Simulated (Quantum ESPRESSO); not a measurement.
# Calculated records

```
! title: Na (Sodium): from the cell to the phonon bands
! method: DFT LDA, scalar-relativistic, plane waves, PseudoDojo norm-conserving pseudopotentials
! program: Quantum ESPRESSO 7.5
! settings of one run: cutoff 88 Ry, 12×12×12 k-mesh, Marzari-Vanderbilt occupations, smearing width 0.02 Ry, response threshold 1.00e-18, 4×4×4 q-mesh
! notes: In a metal the frequencies hang on the k mesh and the smearing, most of all near Kohn anomalies.
! space group after relaxation: Im-3m
! volume per atom: 33.3 Å³
! q mesh: 4×4×4
! lowest mode on the q mesh (acoustic ones at the zone centre apart): 23.6 cm⁻¹
! zero-point energy per atom: 16.8 meV
! heat capacity at 300 K: 24.5 J/(mol atoms K)
! vibrational entropy at 300 K: 47.9 J/(mol atoms K)
! imaginary modes on the q mesh: none
CELL_PARAMETERS angstrom
-2.02723 2.02723 2.02723
2.02723 -2.02723 2.02723
2.02723 2.02723 -2.02723
ATOMIC_POSITIONS crystal
Na 0.00000 0.00000 0.00000
```

Measured cost of this study's runs, whether or not they are used above (LDA, Na, 1 atom), on shared hosts:

| program | run | k-mesh | cutoff | q-mesh | hardware | runs | wall time |
| --- | --- | --- | --- | --- | --- | --- | --- |
| Quantum ESPRESSO's pw.x | SCF | 6×6×6 | 88 Ry | – | 4 MPI ranks of Intel Xeon at 2.70GHz | 1 | 2.5 s |
| Quantum ESPRESSO's pw.x | cell relaxation | 12×12×12 | 106 Ry | – | 4 MPI ranks of Intel Xeon at 2.70GHz | 1 | 57 s |
| Quantum ESPRESSO's pw.x | SCF | 12×12×12 | 88 Ry | – | 4 MPI ranks of Intel Xeon at 2.70GHz | 1 | 6.9 s |
| Quantum ESPRESSO's ph.x | phonons by linear response | 12×12×12 | 88 Ry | 4×4×4 | 4 MPI ranks of Intel Xeon at 2.70GHz | 1 | 23 min |
| Quantum ESPRESSO's q2r.x | real-space force constants | 12×12×12 | 88 Ry | 4×4×4 | 1 thread of Intel Xeon at 2.70GHz | 1 | 0.75 s |
| Quantum ESPRESSO's matdyn.x | phonon dispersion | 12×12×12 | 88 Ry | 4×4×4 | 1 thread of Intel Xeon at 2.70GHz | 2 | 0.7 to 0.71 s each |
| Quantum ESPRESSO's matdyn.x | phonon density of states | 12×12×12 | 88 Ry | 4×4×4 | 1 thread of Intel Xeon at 2.70GHz | 1 | 2.3 s |

Each time is that of one step. Some steps read the files of earlier runs, which need not all be listed here.

[Host names and launcher messages were left out of these logs when they were recorded.]

[Logs are printed without paths, hosts, clocks, repeated set-up lines and the standing remarks that a program may print on its own settings, such as how far it seeks lower states.]

[Hosts, paths, dates, database ids (printed as entryN), source tags and the programs' standing remarks are cut or masked in the printed files.]
